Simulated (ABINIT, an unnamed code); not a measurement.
# How the form of the self-energy moves the gap of SrGaSiH (P3m1)

How much does the gap of SrGaSiH (P3m1) depend on the approximation to the self-energy?

Program: ABINIT 10.8.3. Level of theory: LDA and many-body steps on it, plane waves. Results are calculated unless marked as measured.

**1. The starting structure**

The structure is trigonal, space group P3m1 (No. 156). The conventional cell has a = 4.188 Å, b = 4.188 Å, c = 5.003 Å, α = 90.00°, β = 90.00°, γ = 120.00°. Nearest to Sr lie 3 H at 2.47 Å and 3 Si at 3.28 Å and 3 Ga at 3.31 Å. Nearest to Ga lie 1 H at 1.77 Å and 3 Si at 2.47 Å. Si has 3 Ga at 2.47 Å and 3 Sr at 3.28 Å and 3 H at 3.33 Å nearest. H has 1 Ga at 1.77 Å and 3 Sr at 2.47 Å nearest. Farther neighbours are not listed.

The cell and positions come from the Crystallography Open Database and are kept as given unless a step says otherwise.

**2. Empty states on the mesh, 3×3×2 mesh, 155 bands**

This step: ABINIT 10.8.3; DFT, LDA, plane waves, norm-conserving pseudopotentials.

The sums over transitions need many empty states on a uniform mesh; this step solves for them.

The input, run.abi:

```
acell 3*1.0 Angstrom
rprim 
  4.188100000006 -0.000000000001 0.000000000000
  -2.094050000002 3.627000993595 0.000000000000
  0.000000000000 0.000000000000 5.002500000000
ntypat 4
znucl 38 31 14 1
natom 4
typat 1 2 3 4
xred 
  0.000000000000 0.000000000000 0.000000000000
  0.666666666667 0.333333333333 0.549400000000
  0.333333333333 0.666666666667 0.444400000000
  0.666666666667 0.333333333333 0.903100000000
pp_dirpath "pseudos"
pseudos "Sr.upf, Ga.upf, Si.upf, H.upf"
ecut 45
ngkpt 3 3 2
nshiftk 1
shiftk 0 0 0
kptopt 1
chksymbreak 0
iscf -2
irdden 1
istwfk *1
nband 155
nbdbuf 14
tolwfr 1e-09
nstep 60
prtvol 0
indata_prefix "in"
outdata_prefix "out"
tmpdata_prefix "tmp"
```

Started as:

```sh
$ OMP_NUM_THREADS=1 mpirun -n 4 abinit run.abi > log
```

Numbers of over 12 decimals in the logs are rounded to 6 here.

What it wrote:

```text
.Version 10.8.3 of ABINIT. v10.8.2 released Aug 2026.

 Symmetries : space group P3 m 1 (#156); Bravais hP (primitive hexag.)
[... echo of the input left out ...]
== DATASET  1 ==================================================================
-   mpi_nproc: 4, omp_nthreads: 1 (-1 if OMP is not activated)

--- !DatasetInfo
iteration_state: {dtset: 1, }
dimensions: {natom: 4, nkpt: 6, mband: 155, nsppol: 1, nspinor: 1, nspden: 1, mpw: 7415, }
cutoff_energies: {ecut:  45.0, pawecutdg:  -1.0, }
[...]
2.83396    2.84704    2.84704    2.85282    2.87678    2.88406    2.88406    2.88480
   2.88480    2.91336    2.92938    2.92938    2.96370    2.96370    2.97149    2.98690
   2.98830    3.00120    3.00352
 prteigrs : prtvol=0 or 1, do not print more k-points.

== END DATASET(S) ==============================================================
================================================================================

 -outvars: echo values of variables after computation  --------
            nband         155
             nkpt           6
          spgroup         156
 [... the other variables as echoed above ...]

 Calculation completed.
```

The job ended after 87 s (4 MPI ranks of Arm Neoverse V1, shared host; peak memory 0.43 GiB; 5.8 min of CPU time).

This step gave:

```
gap                                                           : 0.6675 eV
k of the valence top                                          : 0, 0, 0.5
k of the conduction bottom                                    : 0.3333, 0.3333, 0
least direct gap                                              : 0.8800 eV
k points computed                                             : 6
lowest point of the top converged band, above the valence top : 67.5327 eV
```

On this mesh the gap is 0.667 eV.

The density comes from a self-consistent run that is not shown.

**3. Screening, 3×3×2 mesh, 68 bands, screening to 114.3 eV**

The RPA dielectric matrix is built and inverted for each q.

This step: RPA screening on LDA, plane waves, norm-conserving pseudopotentials.

Changes to run.abi since step 2:

```diff
@@ -22,10 +22,11 @@
 chksymbreak 0
-iscf -2
-irdden 1
 istwfk *1
-nband 155
-nbdbuf 14
-tolwfr 1e-09
-nstep 60
-prtvol 0
+occopt 1
+irdwfk 1
+optdriver 3
+nband 68
+ecuteps 4.2
+inclvkb 2
+awtr 1
+symchi 1
 indata_prefix "in"
```

What it wrote:

```text
.Version 10.8.3 of ABINIT. v10.8.2 released Aug 2026.

 Symmetries : space group P3 m 1 (#156); Bravais hP (primitive hexag.)
[... echo of the input left out ...]
== DATASET  1 ==================================================================
-   mpi_nproc: 4, omp_nthreads: 1 (-1 if OMP is not activated)

--- !DatasetInfo
iteration_state: {dtset: 1, }
dimensions: {natom: 4, nkpt: 6, mband: 68, nsppol: 1, nspinor: 1, nspden: 1, mpw: 7415, }
cutoff_energies: {ecut:  45.0, pawecutdg:  -1.0, }
electrons: {nelect:   3.60000000E+01, charge:   0.00000000E+00, occopt:   1.00000000E+00, tsmear:   1.00000000E-02, }

 SCREENING: Calculation of the susceptibility and dielectric matrices

 Based on a program developped by R.W. Godby, V. Olevano, G. Onida, and L. Reining.
 Incorporated in ABINIT by V. Olevano, G.-M. Rignanese, and M. Torrent.
.Using double precision arithmetic ; gwpc =  8

[... cell and pseudopotentials left out ...]
--------------------------------------------------------------------------------

 ==== K-mesh for the wavefunctions ====
 Number of points in the irreducible wedge :     6
[... list of points left out ...]
 Together with  6 symmetry operations and time-reversal symmetry
 yields    18 points in the full Brillouin Zone.

 ==== Q-mesh for the screening function ====
 Number of points in the irreducible wedge :     6
[... list of points left out ...]
 Together with  6 symmetry operations and time-reversal symmetry
 yields    18 points in the full Brillouin Zone.

 setmesh: FFT mesh size selected  =    27x   27x   40
          total number of points  =        29160

 vcoul_init : cutoff-mode = AUXILIARY_FUNCTION
 q-points for optical limit:   1
     1)      0.000010    0.000020    0.000030

- screening: taking advantage of time-reversal symmetry
- Maximum band index for partially occupied states nbvw = 18
- Remaining bands to be divided among processors   nbcw = 50
- Number of bands treated by each node ~12

 Number of electrons calculated from density =   36.0000; Expected =   36.0000
 average of density, n =  0.070203
 r_s =    1.5038
 omega_plasma =   25.5583 [eV]

 calculating chi0 at frequencies [eV] :
  1    0.000000E+00    0.000000E+00
  2    0.000000E+00    2.555834E+01

--------------------------------------------------------------------------------
  q-point number  1        q = ( 0.000000, 0.000000, 0.000000) [r.l.u.]
--------------------------------------------------------------------------------
[... chi0 elements left out ...]
 For q-point:  0.000010 0.000020 0.000030
  dielectric constant =  41.3595
  dielectric constant without local fields =  45.8927

  Average fulfillment of the sum rule on Im[epsilon] for q-point    1 :     39.13  [%]
[... wings left out ...]
  q-point number  2        q = ( 0.333333, 0.000000, 0.000000) [r.l.u.]
--------------------------------------------------------------------------------
[... chi0 elements left out ...]
  Average fulfillment of the sum rule on Im[epsilon] for q-point    2 :     44.89  [%]

 [... 4 further q-points ...]
```

Wall time 17 s (4 MPI ranks); peak memory 0.83 GiB; 67 s of CPU time.

Numbers from this step:

```yaml
eps_infinity_with_local_fields_on_this_mesh_along_the_program_s_q_direction: 41.36
the_same_without_local_fields: 45.89
plasma_frequency: 25.56 eV
plane_waves_in_the_screening_matrix: 225
```

Local fields lower ε∞ by 10 %. On a Γ-centred mesh this coarse the value itself is usually too large, while a short band sum pulls it down.

**4. G0W0, Godby-Needs plasmon pole**

The self-energy is evaluated for the states that the input lists, and the levels follow from it, in one-shot runs by the linearised quasiparticle equation.

This step: G0W0 on LDA, plane waves, norm-conserving pseudopotentials.

Changes to run.abi since step 3:

```diff
@@ -25,8 +25,19 @@
 irdwfk 1
-optdriver 3
+optdriver 4
 nband 68
+gwcalctyp 0
+ecutsigx 45
+symsigma 1
+nkptgw 3
+kptgw 
+  0.0000000000 0.0000000000 0.5000000000
+  0.3333333333 0.3333333333 0.0000000000
+  0.0000000000 0.0000000000 0.0000000000
+bdgw 
+  16 21
+  17 20
+  17 21
 ecuteps 4.2
-inclvkb 2
-awtr 1
-symchi 1
+irdscr 1
+ppmodel 1
 indata_prefix "in"
```

What it wrote:

```text
.Version 10.8.3 of ABINIT. v10.8.2 released Aug 2026.

 Symmetries : space group P3 m 1 (#156); Bravais hP (primitive hexag.)
[... echo of the input left out ...]
== DATASET  1 ==================================================================
-   mpi_nproc: 4, omp_nthreads: 1 (-1 if OMP is not activated)

--- !DatasetInfo
iteration_state: {dtset: 1, }
dimensions: {natom: 4, nkpt: 6, mband: 68, nsppol: 1, nspinor: 1, nspden: 1, mpw: 7415, }
cutoff_energies: {ecut:  45.0, pawecutdg:  -1.0, }
electrons: {nelect:   3.60000000E+01, charge:   0.00000000E+00, occopt:   1.00000000E+00, tsmear:   1.00000000E-02, }

 SIGMA: Calculation of the GW corrections

 Based on a program developped by R.W. Godby, V. Olevano, G. Onida, and L. Reining.
 Incorporated in ABINIT by V. Olevano, G.-M. Rignanese, and M. Torrent.
.Using double precision arithmetic ; gwpc =  8

[... cell and pseudopotentials left out ...]
--------------------------------------------------------------------------------

 ==== K-mesh for the wavefunctions ====
 Number of points in the irreducible wedge :     6
[... list of points left out ...]
 Together with  6 symmetry operations and time-reversal symmetry
 yields    18 points in the full Brillouin Zone.

 ==== Q-mesh for screening function ====
 Number of points in the irreducible wedge :     6
[... list of points left out ...]
 Together with  6 symmetry operations and time-reversal symmetry
 yields    18 points in the full Brillouin Zone.

 vcoul_init : cutoff-mode = AUXILIARY_FUNCTION
 q-points for optical limit:   1
     1)      0.000010    0.000020    0.000030
 setmesh: FFT mesh size selected  =    45x   45x   60
          total number of points  =       121500

 Number of electrons calculated from density =   36.0000; Expected =   36.0000
 average of density, n =  0.070203
 r_s =    1.5038
 omega_plasma =   25.5583 [eV]

 === KS Band Gaps ===
  >>>> For spin  1
   Minimum direct gap =   0.8800 [eV], located at k-point      :   0.0000  0.0000  0.5000
   Fundamental gap    =   0.6674 [eV], Top of valence bands at :   0.0000  0.0000  0.5000
                                       Bottom of conduction at :   0.3333  0.3333  0.0000
 SIGMA fundamental parameters:
 PLASMON POLE MODEL  1
 number of plane-waves for SigmaX                 7415
 number of plane-waves for SigmaC and W            225
 number of plane-waves for wavefunctions          7415
 number of bands                                    68
 number of independent spin polarizations            1
 number of spinorial components                      1
 number of k-points in IBZ                           6
 number of q-points in IBZ                           6
 number of symmetry operations                       6
 number of k-points in BZ                           18
 number of q-points in BZ                           18
 number of frequencies for dSigma/dE                 9
 frequency step for dSigma/dE [eV]                0.25
 number of omega for Sigma on real axis              0
 max omega for Sigma on real axis  [eV]           0.00
 zcut for avoiding poles [eV]                     0.10

 EPSILON^-1 parameters (SCR file):
 dimension of the eps^-1 matrix on file            225
 dimension of the eps^-1 matrix used               225
 number of plane-waves for wavefunctions          7415
 number of bands                                    68
 number of q-points in IBZ                           6
 number of frequencies                               2
 number of real frequencies                          1
 number of imag frequencies                          1

 matrix elements of self-energy operator (all in [eV])

 Perturbative Calculation

--- !SelfEnergy_ee
iteration_state: {dtset: 1, }
kpoint     : [   0.000,    0.000,    0.500, ]
spin       : 1
KS_gap     :    0.880
QP_gap     :    1.731
Delta_QP_KS:    0.851
data: !SigmaeeData |
     Band     E0 <VxcDFT>   SigX SigC(E0)      Z dSigC/dE  Sig(E)    E-E0       E
       16   5.890 -11.718 -13.136   1.445   0.776  -0.289 -11.697   0.021   5.911
       17   5.890 -11.718 -13.136   1.445   0.776  -0.289 -11.697   0.021   5.911
       18   6.154 -10.795 -12.022   1.115   0.775  -0.290 -10.881  -0.086   6.067
       19   7.034 -12.260  -7.595  -3.682   0.777  -0.286 -11.496   0.764   7.798
       20   7.826 -10.740  -6.174  -3.655   0.790  -0.266 -10.021   0.719   8.545
       21   7.826 -10.740  -6.174  -3.655   0.790  -0.266 -10.021   0.719   8.545

--- !SelfEnergy_ee
iteration_state: {dtset: 1, }
kpoint     : [   0.333,    0.333,    0.000, ]
spin       : 1
KS_gap     :    1.565
QP_gap     :    2.155
Delta_QP_KS:    0.589
data: !SigmaeeData |
     Band     E0 <VxcDFT>   SigX SigC(E0)      Z dSigC/dE  Sig(E)    E-E0       E
[...]
--- !SelfEnergy_ee
iteration_state: {dtset: 1, }
kpoint     : [   0.000,    0.000,    0.000, ]
spin       : 1
KS_gap     :    1.462
QP_gap     :    2.003
Delta_QP_KS:    0.541
data: !SigmaeeData |
     Band     E0 <VxcDFT>   SigX SigC(E0)      Z dSigC/dE  Sig(E)    E-E0       E
[...]
19   6.905 -11.241  -6.919  -3.544   0.779  -0.283 -10.635   0.606   7.511
       20   9.244 -10.669  -6.003  -3.960   0.778  -0.285 -10.119   0.549   9.794
       21   9.244 -10.669  -6.003  -3.960   0.778  -0.285 -10.119   0.549   9.794

== END DATASET(S) ==============================================================
================================================================================

 -outvars: echo values of variables after computation  --------
           etotal      0.0000000000E+00
            nband          68
             nkpt           6
          spgroup         156
 [... the other variables as echoed above ...]

 Calculation completed.
```

Wall time 9.4 s (4 MPI ranks); peak memory 0.66 GiB; 37 s of CPU time.

This step gave:

```yaml
g0w0_gap_on_the_points_computed: 1.299 eV
starting_gap_on_the_mesh: 0.6675 eV
k_of_the_valence_top: 0, 0, 0.5
k_of_the_conduction_bottom: 0.3333, 0.3333, 0
z_at_the_valence_top: 0.775
z_at_the_conduction_bottom: 0.793
least_direct_g0w0_gap_on_the_computed_points: 1.731 eV
```

The gap on the mesh goes from 0.67 eV to 1.30 eV, a correction of +0.63 eV.

**5. G0W0, Engel-Farid plasmon pole**

Changes to run.abi since step 4:

```diff
@@ -41,3 +41,3 @@
 irdscr 1
-ppmodel 1
+ppmodel 4
 indata_prefix "in"
```

What it wrote:

```text
.Version 10.8.3 of ABINIT. v10.8.2 released Aug 2026.

 Symmetries : space group P3 m 1 (#156); Bravais hP (primitive hexag.)
[... echo of the input left out ...]
== DATASET  1 ==================================================================
-   mpi_nproc: 4, omp_nthreads: 1 (-1 if OMP is not activated)

--- !DatasetInfo
iteration_state: {dtset: 1, }
dimensions: {natom: 4, nkpt: 6, mband: 68, nsppol: 1, nspinor: 1, nspden: 1, mpw: 7415, }
cutoff_energies: {ecut:  45.0, pawecutdg:  -1.0, }
electrons: {nelect:   3.60000000E+01, charge:   0.00000000E+00, occopt:   1.00000000E+00, tsmear:   1.00000000E-02, }

 SIGMA: Calculation of the GW corrections

 Based on a program developped by R.W. Godby, V. Olevano, G. Onida, and L. Reining.
 Incorporated in ABINIT by V. Olevano, G.-M. Rignanese, and M. Torrent.
.Using double precision arithmetic ; gwpc =  8

[... cell and pseudopotentials left out ...]
--------------------------------------------------------------------------------

 ==== K-mesh for the wavefunctions ====
 Number of points in the irreducible wedge :     6
[... list of points left out ...]
 Together with  6 symmetry operations and time-reversal symmetry
 yields    18 points in the full Brillouin Zone.

 ==== Q-mesh for screening function ====
 Number of points in the irreducible wedge :     6
[... list of points left out ...]
 Together with  6 symmetry operations and time-reversal symmetry
 yields    18 points in the full Brillouin Zone.

 vcoul_init : cutoff-mode = AUXILIARY_FUNCTION
 q-points for optical limit:   1
     1)      0.000010    0.000020    0.000030
 setmesh: FFT mesh size selected  =    45x   45x   60
          total number of points  =       121500

 Number of electrons calculated from density =   36.0000; Expected =   36.0000
[...]
number of plane-waves for wavefunctions          7415
 number of bands                                    68
 number of q-points in IBZ                           6
 number of frequencies                               2
 number of real frequencies                          1
 number of imag frequencies                          1

 matrix elements of self-energy operator (all in [eV])

 Perturbative Calculation

--- !SelfEnergy_ee
iteration_state: {dtset: 1, }
kpoint     : [   0.000,    0.000,    0.500, ]
spin       : 1
KS_gap     :    0.880
QP_gap     :    1.654
Delta_QP_KS:    0.774
data: !SigmaeeData |
     Band     E0 <VxcDFT>   SigX SigC(E0)      Z dSigC/dE  Sig(E)    E-E0       E
       16   5.890 -11.718 -13.136   1.316   0.783  -0.277 -11.798  -0.080   5.811
       17   5.890 -11.718 -13.136   1.316   0.783  -0.277 -11.798  -0.080   5.811
       18   6.154 -10.795 -12.022   1.045   0.777  -0.286 -10.937  -0.142   6.012
[...]
--- !SelfEnergy_ee
iteration_state: {dtset: 1, }
kpoint     : [   0.333,    0.333,    0.000, ]
spin       : 1
KS_gap     :    1.565
QP_gap     :    2.155
Delta_QP_KS:    0.589
data: !SigmaeeData |
     Band     E0 <VxcDFT>   SigX SigC(E0)      Z dSigC/dE  Sig(E)    E-E0       E
[...]
--- !SelfEnergy_ee
iteration_state: {dtset: 1, }
kpoint     : [   0.000,    0.000,    0.000, ]
spin       : 1
KS_gap     :    1.462
QP_gap     :    1.981
Delta_QP_KS:    0.519
data: !SigmaeeData |
     Band     E0 <VxcDFT>   SigX SigC(E0)      Z dSigC/dE  Sig(E)    E-E0       E
[...]
20   9.244 -10.669  -6.003  -4.056   0.786  -0.273 -10.190   0.479   9.723
       21   9.244 -10.669  -6.003  -4.056   0.786  -0.273 -10.190   0.479   9.723

== END DATASET(S) ==============================================================
================================================================================

 -outvars: echo values of variables after computation  --------
           etotal      0.0000000000E+00
            nband          68
             nkpt           6
          spgroup         156
 [... the other variables as echoed above ...]

 Calculation completed.
```

Run time: 6.8 s. Hardware: 4 MPI ranks; peak memory 0.63 GiB; 27 s of CPU time.

This step gave:

- G0W0 gap on the points computed: 1.284 eV
- starting gap on the mesh: 0.6675 eV
- k of the valence top: 0, 0, 0.5
- k of the conduction bottom: 0.3333, 0.3333, 0
- Z at the valence top: 0.777
- Z at the conduction bottom: 0.796
- least direct G0W0 gap on the computed points: 1.654 eV

Against G0W0 in ABINIT (3×3×2 mesh, 68 bands, screening to 114.3 eV, Godby-Needs plasmon pole), the gap moves by −0.015 eV.

[end of part 1 of 2]

[Paths, hosts, dates, memory and timing lines, banners, echoed tables and standing remarks are left out of the program output.]

[Logs are printed without paths, hosts, clocks, repeated set-up lines and the standing remarks that a program may print on its own settings, such as how far it seeks lower states.]

[Runs of the session that timed out or met a known fault of the program may be left out.]

[Hosts, paths, dates, database ids (printed as entryN), source tags and the programs' standing remarks are cut or masked in the printed files.]

[G0W0 gaps are taken among the corrected bands and points alone; a level outside them can change the order at an edge.]

[Where the unnamed code stands beside ABINIT at settings called matched, ABINIT's density can come from a denser mesh and the files from another edition; pairs whose starting gaps differed by over 0.03 eV were left out, so agreement reads better than it is.]
